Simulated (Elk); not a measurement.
# BaS (Fm-3m): optical spectra by all-electron TDDFT kernels and BSE, part 2 of 2

Can a cheap TDDFT kernel stand in for the Bethe-Salpeter equation in BaS (Fm-3m)?

Elk 11.2.3 (patched build); PBE with a scissors shift, linear response and BSE, all-electron APW+lo. Known limits of the many-body steps: not at the basis limit; bindings not settled in the k mesh.

So far. Step 7 (Bootstrap kernel): ε(0) = 4.62, tallest peak 7.68 at 6.66 eV. Step 8 (Adiabatic LDA kernel): ε(0) = 4.21, tallest peak 6.85 at 7.51 eV.

### 10. BSE

Level of this step: Bethe-Salpeter equation on PBE with a scissors shift with spin-orbit coupling, all-electron APW+lo (Elk).

Light makes an electron and a hole together. The Bethe-Salpeter equation adds their screened attraction and their exchange, in a window of bands around the gap.

Contents of elk.in:

```
tasks
  185
  186
  187

xctype
  20

rgkmax
  8.5

gmaxvr
  18.0

lmaxapw
  10

lmaxo
  8

nxlo
  2

lorbcnd
  .true.

autolinengy
  .true.

tshift
  .false.

spinorb
  .true.

ngridk
  4 4 4

vkloff
  0.05 0.15 0.25

nempty
  10

swidth
  0.00551

scissor
  0.03673

gmaxrf
  2.5

wplot
  246 100 0
  0.0 0.4525

optcomp
  1 1
  2 2
  3 3

nvbse
  6

ncbse
  6

sppath
  './'

avec
  0.0000000000 6.0353128105 6.0353128105
  6.0353128105 0.0000000000 6.0353128105
  6.0353128105 6.0353128105 0.0000000000

atoms
  2
  'Ba.in'
  1
  0.0000000000 0.0000000000 0.0000000000
  'S.in'
  1
  0.5000000000 0.5000000000 0.5000000000
```

Started as:

```
$ OMP_NUM_THREADS=16 elk > log
```

Numbers of over 12 decimals in the logs are rounded to 6 here.

The log of the run:

```text
┌─────────────────────────────────┐
│ Elk code version 11.2.3 started │
└─────────────────────────────────┘

Info(readinput): the functional depends on the density's gradient
 muffin-tin radial points multiplied by    2.00000
 (not where nrmtscf is given)

┌────────────────────┐
│ Current task : 185 │
└────────────────────┘

Warning(chksvso): spin-orbit splittings by the second variation are low [figures from our tests cut]: local-orbitals by j (lorbdm 7 and 8, zora) mend levels alone

Warning(init1): few empty states an atom for a second variation :    10.00000000
 they are its basis, with spin, DFT+U, afieldc (12 by default), in Hartree-Fock and RDMFT; 30 and more for pressures

Info(writehmlbse): setting up BSE Hamiltonian matrix
Info(hmlxbse): 1 of 64 k-points
Info(hmlxbse): 7 of 64 k-points
[... further progress lines ...]

Info(writehmlbse): BSE Hamiltonian matrix written to HMLBSE.OUT

┌────────────────────┐
│ Current task : 186 │
└────────────────────┘

Warning(chksvso): spin-orbit splittings by the second variation are low [figures from our tests cut]: local-orbitals by j (lorbdm 7 and 8, zora) mend levels alone

Warning(init1): few empty states an atom for a second variation :    10.00000000
 they are its basis, with spin, DFT+U, afieldc (12 by default), in Hartree-Fock and RDMFT; 30 and more for pressures
Info(writeevbse): diagonalising the BSE Hamiltonian matrix

Info(writeevbse):
 BSE eigenvectors and eigenvalues written to EVBSE.OUT
 BSE eigenvalues written to EIGVAL_BSE.OUT

┌────────────────────┐
│ Current task : 187 │
└────────────────────┘

Warning(chksvso): spin-orbit splittings by the second variation are low [figures from our tests cut]: local-orbitals by j (lorbdm 7 and 8, zora) mend levels alone

Warning(init1): few empty states an atom for a second variation :    10.00000000
 they are its basis, with spin, DFT+U, afieldc (12 by default), in Hartree-Fock and RDMFT; 30 and more for pressures

Info(dielectric_bse):
 dielectric tensor written to EPSILON_BSE_ij.OUT
 for components
  i = 1, j = 1
  i = 2, j = 2
  i = 3, j = 3

┌──────────────────┐
│ Elk code stopped │
└──────────────────┘
```

Run time: 96 s. Hardware: 16 threads of Arm Neoverse V1, shared host; peak memory 0.91 GiB.

ε(0) = 3.58, tallest peak 7.06 at 6.11 eV; lowest state 2.676 eV.

The ε₂, BSE has structure finer than the step of the table below, so its rows give means over 0.5 eV, whole bins alone (the curve runs from 0 to 12.3 eV). Peaks (eV: height): 2.85: 3.48, 3.60: 3.59, 4.20: 4.44, 5.46: 5.01, 6.11: 7.06.

Broadening 0.15 eV; scissors 1.00 eV from TB09; shifted mesh; transition window only; mean of xx, yy and zz. Limits: finite bands, cutoff and mesh; exciton not shown settled in the k mesh. Table of ε₂, BSE by photon energy; means over each step:

| photon energy (eV) | ε₂, BSE |
| --- | --- |
| 0.5 | 0.0230 |
| 1.0 | 0.0524 |
| 1.5 | 0.102 |
| 2.0 | 0.230 |
| 2.5 | 1.19 |
| 3.0 | 2.71 |
| 3.5 | 3.00 |
| 4.0 | 3.37 |
| 4.5 | 3.38 |
| 5.0 | 3.89 |
| 5.5 | 4.62 |
| 6.0 | 5.69 |
| 6.5 | 4.13 |
| 7.0 | 2.54 |
| 7.5 | 1.77 |
| 8.0 | 0.768 |
| 8.5 | 0.266 |
| 9.0 | 0.112 |
| 9.5 | 0.0705 |
| 10.0 | 0.0503 |
| 10.5 | 0.0380 |
| 11.0 | 0.0299 |
| 11.5 | 0.0241 |
| 12.0 | 0.0198 |

### 11. BSE, no direct term

elk.in, as its differences from that of step 10:

```diff
@@ -68,2 +68,5 @@
 
+hdbse
+  .false.
+
 sppath
```

Started as:

```
$ OMP_NUM_THREADS=16 elk > log
```

The log of the run:

```text
┌─────────────────────────────────┐
│ Elk code version 11.2.3 started │
└─────────────────────────────────┘

Info(readinput): the functional depends on the density's gradient
 muffin-tin radial points multiplied by    2.00000
 (not where nrmtscf is given)

┌────────────────────┐
│ Current task : 185 │
└────────────────────┘

Warning(chksvso): spin-orbit splittings by the second variation are low [figures from our tests cut]: local-orbitals by j (lorbdm 7 and 8, zora) mend levels alone

Warning(init1): few empty states an atom for a second variation :    10.00000000
[...]
BSE eigenvalues written to EIGVAL_BSE.OUT

┌────────────────────┐
│ Current task : 187 │
└────────────────────┘

Warning(chksvso): spin-orbit splittings by the second variation are low [figures from our tests cut]: local-orbitals by j (lorbdm 7 and 8, zora) mend levels alone

Warning(init1): few empty states an atom for a second variation :    10.00000000
 they are its basis, with spin, DFT+U, afieldc (12 by default), in Hartree-Fock and RDMFT; 30 and more for pressures

Info(dielectric_bse):
 dielectric tensor written to EPSILON_BSE_ij.OUT
 for components
  i = 1, j = 1
  i = 2, j = 2
  i = 3, j = 3

┌──────────────────┐
│ Elk code stopped │
└──────────────────┘
```

Run time: 48 s. Hardware: 16 threads; peak memory 0.91 GiB; 6.1 min of CPU time.

ε(0) = 3.00, tallest peak 6.19 at 6.76 eV; lowest state 3.279 eV.

### 12. BSE, fewer transitions

elk.in, as its differences from that of step 11:

```diff
@@ -63,9 +63,6 @@
 nvbse
-  6
+  4
 
 ncbse
-  6
-
-hdbse
-  .false.
+  4
```

Started as:

```
$ OMP_NUM_THREADS=16 elk > log
```

The log of the run:

```text
┌─────────────────────────────────┐
│ Elk code version 11.2.3 started │
└─────────────────────────────────┘

Info(readinput): the functional depends on the density's gradient
 muffin-tin radial points multiplied by    2.00000
 (not where nrmtscf is given)

┌────────────────────┐
│ Current task : 185 │
└────────────────────┘

Warning(chksvso): spin-orbit splittings by the second variation are low [figures from our tests cut]: local-orbitals by j (lorbdm 7 and 8, zora) mend levels alone

Warning(init1): few empty states an atom for a second variation :    10.00000000
[...]
BSE eigenvalues written to EIGVAL_BSE.OUT

┌────────────────────┐
│ Current task : 187 │
└────────────────────┘

Warning(chksvso): spin-orbit splittings by the second variation are low [figures from our tests cut]: local-orbitals by j (lorbdm 7 and 8, zora) mend levels alone

Warning(init1): few empty states an atom for a second variation :    10.00000000
 they are its basis, with spin, DFT+U, afieldc (12 by default), in Hartree-Fock and RDMFT; 30 and more for pressures

Info(dielectric_bse):
 dielectric tensor written to EPSILON_BSE_ij.OUT
 for components
  i = 1, j = 1
  i = 2, j = 2
  i = 3, j = 3

┌──────────────────┐
│ Elk code stopped │
└──────────────────┘
```

It took 51 s on 16 threads; peak memory 0.8 GiB; 11 min of CPU time.

ε(0) = 2.65, tallest peak 3.35 at 4.20 eV; lowest state 2.690 eV.

### 13. BSE, a keyword of another program

elk.in, as its differences from that of step 12:

```diff
@@ -63,5 +63,8 @@
 nvbse
-  4
+  6
 
 ncbse
+  6
+
+nbandso
   4
```

Started as:

```
$ OMP_NUM_THREADS=16 elk > log
```

The log of the run:

```text
┌─────────────────────────────────┐
│ Elk code version 11.2.3 started │
└─────────────────────────────────┘

Error(readinput): invalid block name : nbandso
```

The job ended after 0.01 s (16 threads; peak memory 0.05 GiB).

The run stopped with an error after 0.01 s.

The program's words: Error(readinput): invalid block name : nbandso

The fault put into this input: a keyword that this program doesn't know.

### 14. The spectra together

All on the shifted 4×4×4 mesh, broadened by 0.15 eV. Times are wall times on 16 threads of Arm Neoverse V1, shared host, good to a factor of about two. BSE times leave out the screening step.

| level | ε(0) | tallest peak (eV) | height | lowest state (eV) | binding (eV) | time |
| --- | --- | --- | --- | --- | --- | --- |
| independent particles | 4.70 | 7.51 | 7.72 | - | - | 4 s |
| RPA with local fields | 4.07 | 7.51 | 6.93 | - | - | 9.3 s |
| bootstrap kernel | 4.62 | 6.66 | 7.68 | - | - | 9.7 s |
| adiabatic LDA kernel | 4.21 | 7.51 | 6.85 | - | - | 12 s |
| BSE | 3.58 | 6.11 | 7.06 | 2.676 | 0.604 | 96 s |
| BSE, no direct term | 3.00 | 6.76 | 6.19 | 3.279 | 0.000 | 48 s |
| BSE, fewer transitions | 2.65 | 4.20 | 3.35 | 2.690 | 0.589 | 51 s |

### 15. Outcome

- PBE gap: 2.21 eV
- TB09 gap: 3.24 eV (loop not fully converged; the shift rests on it)
- lowest exciton, BSE: 2.68 eV (not settled in the k mesh)
- kernel nearest to BSE: bootstrap kernel

In words: Judged by the weight under ε₂ up to 1 eV above the direct gap, bootstrap kernel comes nearest to BSE (49 % of it); the others hold 42 % (independent particles), 34 % (adiabatic LDA kernel) and 31 % (RPA with local fields). BSE puts the lowest exciton at 2.68 eV, 0.60 eV under the least direct gap on this mesh; one mesh cell's Coulomb term is 0.62 eV, so the binding is not shown settled. Local fields lower ε(0) from 4.70 to 4.07. BSE gives 3.58 from its narrow window of bands, against 3.00 without the direct term. No kernel puts its tallest peak under the direct gap; smaller peaks under it are not judged by this test. The variant «no direct term» moves the lowest state by +0.604 eV. The variant «fewer transitions» moves the lowest state by +0.015 eV. The mesh is coarse, so peak shapes are jagged and only trends between levels carry over. The shifted mesh breaks the symmetry, so axes that should agree can differ.

[Paths, hosts, dates, memory and timing lines, banners, echoed tables and standing remarks are left out of the program output.]

[Logs are printed without paths, hosts, clocks, repeated set-up lines and the standing remarks that a program may print on its own settings, such as how far it seeks lower states.]

[Runs of the session that timed out or met a known fault of the program may be left out.]

[Hosts, paths, dates, database ids (printed as entryN), source tags and the programs' standing remarks are cut or masked in the printed files.]
